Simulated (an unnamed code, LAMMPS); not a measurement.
# A frame of liquid (Li,Cs)F from 1200 K, run at 300 K (116 atoms): a short ab initio trajectory

Aim: follow a frame of liquid (Li,Cs)F from 1200 K, run at 300 K (116 atoms) for a short time with forces from DFT, then look at structure and electrons in the last frame.

Program: the unnamed code. Level of theory: Kohn-Sham DFT, PBE, PAW (set soft_2), plane waves. Results are calculated unless marked as measured.

### 1. The structure

The cell holds 116 atoms: 19 Li, 39 Cs and 58 F. Cell: a = 15.191 Å, b = 15.191 Å, c = 15.191 Å, α = 90.0°, β = 90.0°, γ = 90.0°. 116 atoms (19 Li, 39 Cs, 58 F) placed at random at 3.04 g/cm³, melted at 1800 K for 10 ps at fixed volume with the Lennard-Jones and Coulomb ion parameters for SPC/E (Joung and Cheatham, J. Phys. Chem. B 112, 9020 (2008)), full charges. Snapshot at the end of a hold of 20 ps at 1200 K and fixed volume.

Before any run, some limits are plain. The starting topology of bonds comes from the classical model, and needn't be the one that DFT or experiment would give. The cell was made at 1200 K but the dynamics is set to 300 K: the trajectory isn't one at 1200 K. The ion parameters were fitted for water, not for melts, so the starting structure of this cell may lie well off the real melt's. Only the Γ point is sampled, in a cell whose shortest periodic width is 15 Å. No spin–orbit coupling is included, so levels derived from the heavy atoms are approximate.

### 2. Making the structure

A classical potential makes the cell.

This step: classical MD, Lennard-Jones and Coulomb ion parameters for SPC/E (Joung and Cheatham, J. Phys. Chem. B 112, 9020 (2008)), full charges (LAMMPS 22 Jul 2025 - Update 4).

The input, in.lmp:

```
# melt-quench of Li19Cs39F58
units metal
atom_style charge
boundary p p p
region box block 0 15.1905 0 15.1905 0 15.1905
create_box 3 box
mass 1 6.9400   # Li
mass 2 132.9055   # Cs
mass 3 18.9984   # F
create_atoms 1 random 19 60496 NULL overlap 2.2 maxtry 2000
create_atoms 2 random 39 60503 NULL overlap 2.2 maxtry 2000
create_atoms 3 random 58 60510 NULL overlap 2.2 maxtry 2000
pair_style lj/cut/coul/long 9.0
pair_modify mix arithmetic tail yes
pair_coeff 1 1 0.014602 1.4094   # Li
pair_coeff 2 2 0.003897 3.6010   # Cs
pair_coeff 3 3 0.000321 4.0215   # F
set type 1 charge 1
set type 2 charge 1
set type 3 charge -1
kspace_style pppm 1.0e-4
neigh_modify delay 0 every 1 check yes
thermo_style custom step time temp pe press density
thermo_modify norm yes
timestep 0.002
thermo 100
min_style cg
minimize 1e-4 1e-4 200 2000
reset_timestep 0
velocity all create 1800 60497 mom yes dist gaussian
fix lim all nve/limit 0.05
fix lan all langevin 1800 1800 0.2 60498 zero yes
thermo 500
run 1000 post no
# [... 10 lines left out ...]
compute msd all msd com yes
thermo 2500
fix md all nvt temp 1200 1200 0.2
run 10000 post no
print "== T1200: mean square displacement over the hold $(c_msd[4]:%.2f) A^2"
unfix md
uncompute msd
write_dump all custom T1200.dump id type xs ys zs modify sort id
```

The run is started by

```bash
$ lmp -in in.lmp -log none -nocite
```

Numbers of over 12 decimals in the logs are rounded to 6 here.

The program printed:

```text
LAMMPS (22 Jul 2025 - Update 4)
Created orthogonal box = (0 0 0) to (15.1905 15.1905 15.1905)
Created 19 atoms
Created 39 atoms
Created 58 atoms
PPPM initialization ...
  G vector (1/distance) = 0.32192962
  grid = 12 12 12
  estimated relative force accuracy = 3.873214e-05
   Step          Time           Temp          PotEng         Press         Density
         0   0              0             -0.72825677     139235.32      3.0399779
        92   0.184          0             -4.283865      -12931.387      3.0399779
Minimization stats:
  Stopping criterion = energy tolerance
[... 18 lines left out ...]
   Step          Time           Temp          PotEng         Press         Density
[... 5 lines left out ...]
   Step          Time           Temp          PotEng         Press         Density
[... 2 lines left out ...]
     12500   25             1275.0583     -4.141027      -5837.5253      3.0399779
     15000   30             1122.6859     -4.1112852     -919.62091      3.0399779
     17500   35             1281.9934     -4.1386228      7097.2201      3.0399779
     18500   37             1054.1226     -4.1313268     -7372.1532      3.0399779
== T1200: mean square displacement over the hold 34.32 A^2
```

### 3. Dynamics started at 300 K

A Nosé–Hoover thermostat steers the temperature while disturbing the dynamics little. The time step is 1.0 fs.

The input, input.yaml:

```yaml
crystal:
  lattice:
    - [15.1905, 0.0, 0.0]
    - [0.0, 15.1905, 0.0]
    - [0.0, 0.0, 15.1905]
  atoms:
    - { symbol: Li, position: [0.58861, 0.54128, 0.78472] }
    - { symbol: Li, position: [0.76576, 0.86885, 0.80551] }
    - { symbol: Li, position: [0.82854, 0.95352, 0.97344] }
    - { symbol: Li, position: [0.5022, 0.81301, 0.83139] }
    - { symbol: Li, position: [0.98705, 0.00426, 0.42224] }
    - { symbol: Li, position: [0.41151, 0.47029, 0.60466] }
    - { symbol: Li, position: [0.56537, 0.26829, 0.70555] }
    - { symbol: Li, position: [0.82632, 0.6782, 0.65102] }
    - { symbol: Li, position: [0.95208, 0.95632, 0.14406] }
    - { symbol: Li, position: [0.46268, 0.03999, 0.25303] }
    - { symbol: Li, position: [0.68017, 0.69543, 0.37057] }
    - { symbol: Li, position: [0.58457, 0.43175, 0.99996] }
    - { symbol: Li, position: [0.40767, 0.84338, 0.56778] }
    - { symbol: Li, position: [0.63597, 0.4914, 0.20616] }
    - { symbol: Li, position: [0.1952, 0.6495, 0.89159] }
    - { symbol: Li, position: [0.28065, 0.57349, 0.47506] }
    - { symbol: Li, position: [0.09918, 0.16342, 0.55486] }
    - { symbol: Li, position: [0.22423, 0.80464, 0.79951] }
    - { symbol: Li, position: [0.54651, 0.27863, 0.91049] }
    - { symbol: Cs, position: [0.80752, 0.3892, 0.78269] }
    - { symbol: Cs, position: [0.16516, 0.8352, 0.30303] }
    - { symbol: Cs, position: [0.17302, 0.1219, 0.29708] }
    - { symbol: Cs, position: [0.33482, 0.65302, 0.68393] }
    - { symbol: Cs, position: [0.61995, 0.19464, 0.19638] }
    - { symbol: Cs, position: [0.3156, 0.2515, 0.99165] }
    - { symbol: Cs, position: [0.81877, 0.29419, 0.24777] }
    - { symbol: Cs, position: [0.30191, 0.3036, 0.58132] }
    - { symbol: Cs, position: [0.10805, 0.38338, 0.96269] }
    - { symbol: Cs, position: [0.86538, 0.82495, 0.43442] }
    - { symbol: Cs, position: [0.79507, 0.03672, 0.29447] }
    - { symbol: Cs, position: [0.11392, 0.98812, 0.63337] }
    - { symbol: Cs, position: [0.07087, 0.71592, 0.05866] }
    - { symbol: Cs, position: [0.55217, 0.03666, 0.9381] }
    - { symbol: Cs, position: [0.30571, 0.03362, 0.78752] }
    - { symbol: Cs, position: [0.85915, 0.58991, 0.25757] }
    - { symbol: Cs, position: [0.6692, 0.67354, 0.97343] }
    - { symbol: Cs, position: [0.99989, 0.73903, 0.83062] }
    - { symbol: Cs, position: [0.54782, 0.30342, 0.44152] }
    - { symbol: Cs, position: [0.82136, 0.40096, 0.02575] }
    - { symbol: Cs, position: [0.37382, 0.41925, 0.80903] }
    - { symbol: Cs, position: [0.08944, 0.48703, 0.6186] }
    - { symbol: Cs, position: [0.33021, 0.10698, 0.47051] }
    - { symbol: Cs, position: [0.21056, 0.54504, 0.16544] }
    - { symbol: Cs, position: [0.75356, 0.48472, 0.46377] }
    - { symbol: Cs, position: [0.12655, 0.95554, 0.98576] }
    - { symbol: Cs, position: [0.87335, 0.23369, 0.5161] }
    - { symbol: Cs, position: [0.41767, 0.34136, 0.16447] }
    - { symbol: Cs, position: [0.44844, 0.60364, 0.384] }
    - { symbol: Cs, position: [0.07161, 0.4042, 0.3864] }
    - { symbol: Cs, position: [0.5716, 0.02441, 0.47675] }
    - { symbol: Cs, position: [0.58261, 0.72207, 0.6316] }
    - { symbol: Cs, position: [0.10074, 0.18919, 0.79601] }
    - { symbol: Cs, position: [0.39097, 0.79635, 0.2979] }
    - { symbol: Cs, position: [0.66985, 0.84487, 0.15595] }
    - { symbol: Cs, position: [0.19504, 0.76806, 0.50516] }
    - { symbol: Cs, position: [0.8827, 0.15361, 0.92824] }
    - { symbol: Cs, position: [0.37103, 0.75308, 0.98596] }
    - { symbol: Cs, position: [0.64276, 0.04347, 0.69327] }
    - { symbol: F, position: [0.53791, 0.66005, 0.82754] }
    - { symbol: F, position: [0.56872, 0.17985, 0.5952] }
    - { symbol: F, position: [0.53037, 0.85336, 0.95578] }
    - { symbol: F, position: [0.07149, 0.59143, 0.91472] }
    - { symbol: F, position: [0.67975, 0.56564, 0.33267] }
    - { symbol: F, position: [0.47631, 0.2153, 0.8154] }
    - { symbol: F, position: [0.28798, 0.48606, 0.64943] }
    - { symbol: F, position: [0.31008, 0.58816, 0.85567] }
    - { symbol: F, position: [0.47087, 0.14871, 0.33576] }
    - { symbol: F, position: [0.86658, 0.02348, 0.44362] }
    - { symbol: F, position: [0.5038, 0.55032, 0.66656] }
    - { symbol: F, position: [0.06783, 0.86205, 0.13864] }
    - { symbol: F, position: [0.46802, 0.36092, 0.97296] }
    - { symbol: F, position: [0.8377, 0.7997, 0.70647] }
    - { symbol: F, position: [0.61071, 0.53454, 0.07713] }
    - { symbol: F, position: [0.30882, 0.92382, 0.57491] }
    - { symbol: F, position: [0.36192, 0.46881, 0.47824] }
    - { symbol: F, position: [0.02526, 0.87295, 0.42364] }
    - { symbol: F, position: [0.76642, 0.00957, 0.86206] }
    - { symbol: F, position: [0.34109, 0.98333, 0.28849] }
    [... 32 atom lines left out ...]
    - { symbol: F, position: [0.55001, 0.75099, 0.33513] }
    - { symbol: F, position: [0.11006, 0.05225, 0.46783] }
    - { symbol: F, position: [0.80136, 0.80763, 0.9541] }
    - { symbol: F, position: [0.83874, 0.20533, 0.0957] }
    - { symbol: F, position: [0.6666, 0.23714, 0.7914] }
    - { symbol: F, position: [0.5172, 0.90748, 0.59192] }
kpoints:
  mp_grid: { grid: [1, 1, 1] }
hamiltonian:
  xc: pbe
scf:
  occupations: { method: gaussian, width: 0.05 }
output:
  forces: true
md:
  timestep: 1.0
  n_steps: 47
  ensemble: nvt_nose_hoover
  temperature: 300
  initial_velocities: maxwell_boltzmann
  seed: 6765
```

The run is started by

```bash
$ dft run input.yaml --threads 4 --pin off --max-ram 8192MiB --backend cpu --events-out ev --progress --plain --runs-dir out
```

The program printed:

```text
Warning: md: disabling space-group detection — thermal motion breaks the input geometry's symmetry, so no spatial operation reduces the k-mesh or symmetrises the density; time reversal is kept, so that k and −k are solved as one point where they differ and the mesh holds both, and exact exchange and, on two spinor components, a DFT+U term hold to it where the run has them: [...]
Engine: dft, aarch64-unknown-linux-gnu
Pseudopotentials: kind: paw
Pseudopotential: Li, paw, valence charge 3, recommended cutoff 420 eV (normal), Li.paw
Pseudopotential: Cs, paw, valence charge 9, recommended cutoff 420 eV (normal), Cs.paw
Pseudopotential: F, paw, valence charge 7, recommended cutoff 420 eV (normal), F.paw
[... 5 lines on functional and potentials left out ...]
Crystal: 116 atoms, lattice volume = 3505.227 Å³
Basis set: ecut = 420 eV, 68507 PW (Γ), exchange–correlation on 216×216×216 points (8 copies of the dense FFT grid, shifted against one another)
Bands: 523, of which v1, the nominal top of the filled ones, is band 407 counted from 1 (406 counted from 0)
Symmetry: 1 space group operations
k-points: 1
[... 7 lines on functional and potentials left out ...]
Initial density: superposition of atomic densities (neutral atoms: chi_scale 0, normalization atom), corrected by the library's trained network
Initial wavefunctions: pseudopotential atomic-orbital guess
Functional: x = pbe(κ = 0.804, μ = 0.219515), c = pbe(β = 0.066725)
SCF iter   1: F=—  HF=-272063.388529 eV  |F-HF|=—  |Δ(HF+E_count)|=         —  Δρ=1.40e-3  dr2=1.30e-1  ethr=1.77e-3  ⟨swp⟩=6.0  Hψ=2290  notcnv=0  defer=92
preconditioner: auto → Resta (q_TF=auto, 2.139 Å⁻¹)  ε∞=2.6  [insulator: Δε(μ)=3.653 eV  Ē_g=13.646 eV  σ=0.050 eV  W_gap=1.00  n_scr=586 (ndim 8)  ℏωp=17.4 eV  f_vac=0.267  D(μ)=0.00/eV (n_scr^D=0)  ε∞_Penn≈2.6]
SCF iter   2: F=—  HF=-272063.372779 eV  |F-HF|=—  |Δ(HF+E_count)|=   1.57e-2  Δρ=8.42e-4  dr2=3.64e-2  ethr=1.59e-5  ⟨swp⟩=2.0  Hψ=997  notcnv=0  defer=109
SCF iter   3: F=—  HF=-272063.370026 eV  |F-HF|=—  |Δ(HF+E_count)|=   2.75e-3  Δρ=4.59e-4  dr2=1.32e-2  ethr=4.47e-6  ⟨swp⟩=2.0  Hψ=776  notcnv=0  defer=109
SCF iter   4: F=—  HF=-272063.367793 eV  |F-HF|=—  |Δ(HF+E_count)|=   2.23e-3  Δρ=1.30e-4  dr2=1.01e-3  ethr=1.63e-6  ⟨swp⟩=2.0  Hψ=710  notcnv=0  defer=109
SCF iter   5: F=—  HF=-272063.367820 eV  |F-HF|=—  |Δ(HF+E_count)|=   2.62e-5  Δρ=8.70e-5  dr2=2.02e-4  ethr=1.24e-7  ⟨swp⟩=2.0  Hψ=760  notcnv=0  defer=109
SCF iter   6: F=—  HF=-272063.367860 eV  |F-HF|=—  |Δ(HF+E_count)|=   4.05e-5  Δρ=3.84e-5  dr2=3.88e-5  ethr=2.48e-8  ⟨swp⟩=2.0  Hψ=802  notcnv=0  defer=109
SCF iter   7: F=—  HF=-272063.370876 eV  |F-HF|=—  |Δ(HF+E_count)|=   3.02e-3  Δρ=7.50e-6  dr2=2.53e-6  ethr=4.77e-9  ⟨swp⟩=2.0  Hψ=930  notcnv=0  defer=109
SCF iter   8: F=—  HF=-272063.370878 eV  |F-HF|=—  |Δ(HF+E_count)|=   1.45e-6  Δρ=5.99e-6  dr2=9.04e-7  ethr=3.10e-10  ⟨swp⟩=2.0  Hψ=802  notcnv=0  defer=109
SCF iter   9: F=-272063.370877 eV  HF=-272063.370877 eV  |F-HF|=1.53e-8  |Δ(HF+E_count)|=   8.03e-8  Δρ=1.32e-6  dr2=6.07e-8  ethr=1.23e-11  ⟨swp⟩=2.0  Hψ=1717  notcnv=0
SCF 1 converged in 9 iterations: F = -272063.370877 eV  dr2 = 6.07e-8
  greatest PAW one-centre occupation: 1.000 electrons in one spin orbital (limit 2), on the Li atom at site 12 (counted from 0), in its partial waves of l = 0
md step     0: t =     0.00 fs  T =   300.0 K  F+E_penalty+E_count = -272063.37087747 eV  E_kin = 4.459470 eV  conserved = -272058.91140750 eV  (9 SCF iters)
[... from here on, the SCF cycles and remarks between the steps are left out ...]
md step     1: t =     1.00 fs  T =   300.9 K  F+E_penalty+E_count = -272063.38378984 eV  E_kin = 4.472360 eV  conserved = -272058.91142997 eV  (7 SCF iters)
md step     2: t =     2.00 fs  T =   303.5 K  F+E_penalty+E_count = -272063.42255301 eV  E_kin = 4.511078 eV  conserved = -272058.91147102 eV  (7 SCF iters)
md step     3: t =     3.00 fs  T =   307.8 K  F+E_penalty+E_count = -272063.48649913 eV  E_kin = 4.574947 eV  conserved = -272058.91153369 eV  (7 SCF iters)
md step     4: t =     4.00 fs  T =   313.7 K  F+E_penalty+E_count = -272063.57465502 eV  E_kin = 4.662978 eV  conserved = -272058.91161861 eV  (7 SCF iters)
md step     5: t =     5.00 fs  T =   321.2 K  F+E_penalty+E_count = -272063.68574224 eV  E_kin = 4.773879 eV  conserved = -272058.91172045 eV  (3 SCF iters)
md step     6: t =     6.00 fs  T =   330.0 K  F+E_penalty+E_count = -272063.81817802 eV  E_kin = 4.906038 eV  conserved = -272058.91184146 eV  (3 SCF iters)
md step     7: t =     7.00 fs  T =   340.2 K  F+E_penalty+E_count = -272063.97007759 eV  E_kin = 5.057533 eV  conserved = -272058.91198566 eV  (2 SCF iters)
md step     8: t =     8.00 fs  T =   351.6 K  F+E_penalty+E_count = -272064.13926016 eV  E_kin = 5.226146 eV  conserved = -272058.91214739 eV  (3 SCF iters)
md step     9: t =     9.00 fs  T =   363.9 K  F+E_penalty+E_count = -272064.32325889 eV  E_kin = 5.409360 eV  conserved = -272058.91232638 eV  (3 SCF iters)
md step    10: t =    10.00 fs  T =   377.0 K  F+E_penalty+E_count = -272064.51933739 eV  E_kin = 5.604374 eV  conserved = -272058.91252773 eV  (7 SCF iters)
md step    11: t =    11.00 fs  T =   390.7 K  F+E_penalty+E_count = -272064.72451641 eV  E_kin = 5.808149 eV  conserved = -272058.91274354 eV  (3 SCF iters)
md step    12: t =    12.00 fs  T =   404.8 K  F+E_penalty+E_count = -272064.93561405 eV  E_kin = 6.017426 eV  conserved = -272058.91297208 eV  (3 SCF iters)
md step    13: t =    13.00 fs  T =   419.0 K  F+E_penalty+E_count = -272065.14930349 eV  E_kin = 6.228797 eV  conserved = -272058.91321273 eV  (3 SCF iters)
md step    14: t =    14.00 fs  T =   433.2 K  F+E_penalty+E_count = -272065.36219747 eV  E_kin = 6.438802 eV  conserved = -272058.91344518 eV  (2 SCF iters)
md step    15: t =    15.00 fs  T =   447.0 K  F+E_penalty+E_count = -272065.57096416 eV  E_kin = 6.644015 eV  conserved = -272058.91367098 eV  (4 SCF iters)
md step    16: t =    16.00 fs  T =   460.2 K  F+E_penalty+E_count = -272065.77248150 eV  E_kin = 6.841227 eV  conserved = -272058.91388063 eV  (2 SCF iters)
md step    17: t =    17.00 fs  T =   472.8 K  F+E_penalty+E_count = -272065.96403785 eV  E_kin = 7.027650 eV  conserved = -272058.91405480 eV  (4 SCF iters)
md step    18: t =    18.00 fs  T =   484.4 K  F+E_penalty+E_count = -272066.14357226 eV  E_kin = 7.201145 eV  conserved = -272058.91417755 eV  (3 SCF iters)
md step    19: t =    19.00 fs  T =   495.2 K  F+E_penalty+E_count = -272066.30994651 eV  E_kin = 7.360514 eV  conserved = -272058.91422383 eV  (3 SCF iters)
md step    20: t =    20.00 fs  T =   504.9 K  F+E_penalty+E_count = -272066.46321701 eV  E_kin = 7.505743 eV  conserved = -272058.91418120 eV  (8 SCF iters)
md step    21: t =    21.00 fs  T =   513.8 K  F+E_penalty+E_count = -272066.60485513 eV  E_kin = 7.638244 eV  conserved = -272058.91403543 eV  (3 SCF iters)
md step    22: t =    22.00 fs  T =   522.1 K  F+E_penalty+E_count = -272066.73784238 eV  E_kin = 7.760920 eV  conserved = -272058.91379333 eV  (3 SCF iters)
md step    23: t =    23.00 fs  T =   530.0 K  F+E_penalty+E_count = -272066.86654978 eV  E_kin = 7.878043 eV  conserved = -272058.91348587 eV  (4 SCF iters)
[...]
md step    40: t =    40.00 fs  T =   645.9 K  F+E_penalty+E_count = -272069.08420175 eV  E_kin = 9.601614 eV  conserved = -272058.91499054 eV  (9 SCF iters)
md step    41: t =    41.00 fs  T =   641.6 K  F+E_penalty+E_count = -272069.06680056 eV  E_kin = 9.537434 eV  conserved = -272058.91488224 eV  (4 SCF iters)
md step    42: t =    42.00 fs  T =   635.9 K  F+E_penalty+E_count = -272069.03041861 eV  E_kin = 9.453201 eV  conserved = -272058.91476024 eV  (3 SCF iters)
md step    43: t =    43.00 fs  T =   629.1 K  F+E_penalty+E_count = -272068.97749222 eV  E_kin = 9.351625 eV  conserved = -272058.91463041 eV  (3 SCF iters)
md step    44: t =    44.00 fs  T =   621.3 K  F+E_penalty+E_count = -272068.91065725 eV  E_kin = 9.235618 eV  conserved = -272058.91450048 eV  (4 SCF iters)
md step    45: t =    45.00 fs  T =   612.7 K  F+E_penalty+E_count = -272068.83261995 eV  E_kin = 9.108159 eV  conserved = -272058.91437658 eV  (3 SCF iters)
md step    46: t =    46.00 fs  T =   603.6 K  F+E_penalty+E_count = -272068.74601262 eV  E_kin = 8.972137 eV  conserved = -272058.91426960 eV  (3 SCF iters)
md step    47: t =    47.00 fs  T =   594.0 K  F+E_penalty+E_count = -272068.65327321 eV  E_kin = 8.830240 eV  conserved = -272058.91418383 eV  (8 SCF iters)
SCF converged after 8 iterations
Free energy (F): -272068.653273 eV
Harris-Foulkes:  -272068.653273 eV  (|F-HF|=6.36e-8)
Internal energy: -272068.653273 eV  (E = F + TS)
E sigma→0 (E₀):  -272068.653273 eV
Fermi energy:    2.667593 eV
--- Per-component energies (eV) ---
  E_band       = -6648.939992
  E_kinetic    = 17979.080515
  E_local      = -68324.096928  (includes V_loc(G=0)·N_el)
  E_nonlocal   = 4797.170168
  E_hartree    = 27483.483599
  E_xc         = -11694.751090
  E_vxc        = -11206.279042  (∫ρ·V_xc dr)
  E_paw        = -209616.471248  (= ΣΔE_a)
  E_vpaw       = -4861.912286  (= ΣTr[D̂ρ^β])
  E_aug_tail   = 0.119574  (compensation charges beyond the density's cutoff)
  E_ewald      = -32693.187863
  E_smearing   = -0.000000  (= −TS)
  E_closure    = 0.000000  (closes the sum)
  Σ components = -272068.653273   (vs F -272068.653273, Δ=0.00e0)
--- Forces (eV/Å), atoms counted from 1 ---
  atom   1  Li     0.84077652     0.00006418    -0.44070290
  atom   2  Li     0.15728992     0.11074196     0.16931201
  atom   3  Li    -0.07995415     0.71508404    -0.26786538
  atom   4  Li    -0.47910191    -0.44802886     0.19007836
  atom   5  Li    -0.14669835    -0.15939044     0.69286859
  atom   6  Li    -0.64386607     0.41070663     0.12931565
  atom   7  Li    -0.18685364     0.09696074     0.07107868
  atom   8  Li     0.00285960     0.27418332     0.14381420
  atom   9  Li     0.43459941     0.10053120     0.41516692
  atom  10  Li    -0.01674805    -0.62192060    -0.39171034
  atom  11  Li    -1.19678288     1.50090305     0.55235037
  atom  12  Li     1.13233009    -0.11212406     0.16180703
  atom  13  Li    -0.65385284    -0.23869521    -0.04893822
  atom  14  Li    -0.28923818    -0.72037248    -0.39240496
[...]
atom 115  F     -0.39610577    -0.23115436    -0.35002668
  atom 116  F      0.23895074     0.55212080    -0.05722282
  max |Σ_I F_I| component: 2.40e-5 eV/Å
--- MD trajectory: 47 steps, t = 0.0 → 47.0 fs ---
  final state: T = 594.0 K   F+E_penalty+E_count = -272068.65327321 eV   E_kin = 8.830240 eV
  conserved energy: peak-to-peak 3.829e-3 eV (3.301e-5 eV/atom) over 47.0 fs
```

Wall time 20 min (4 threads of Arm Neoverse V2, shared host); peak memory 5 GiB; 77 min of CPU time.

Reading the cycles: dr2 is the Hartree energy of the density residual (eV), the measure of convergence; HF is the Harris–Foulkes estimate of the energy, which meets the free energy F at convergence.

The program notes that it switched symmetry off.

The trajectory, sampled:

```tsv
time (fs)	T (K)	potential (meV/atom)	conserved (meV/atom)
0.0	300	0.0	0.00
3.0	308	-1.0	0.00
6.0	330	-3.9	0.00
9.0	364	-8.2	-0.01
13.0	419	-15.3	-0.02
16.0	460	-20.7	-0.02
19.0	495	-25.3	-0.02
22.0	522	-29.0	-0.02
25.0	546	-32.4	-0.01
28.0	575	-36.6	-0.01
31.0	609	-41.6	-0.02
34.0	636	-45.9	-0.03
38.0	650	-49.0	-0.03
41.0	642	-49.1	-0.03
44.0	621	-47.8	-0.03
47.0	594	-45.5	-0.02
```

Mean square displacement from the first frame to the last: Li 0.30 Å², Cs 0.014 Å², F 0.13 Å².

(Continued in part 2 of 2.)

[Logs are printed without paths, hosts, clocks, repeated set-up lines and the standing remarks that a program may print on its own settings, such as how far it seeks lower states.]

[Hosts, paths, dates, database ids (printed as entryN), source tags and the programs' standing remarks are cut or masked in the printed files.]
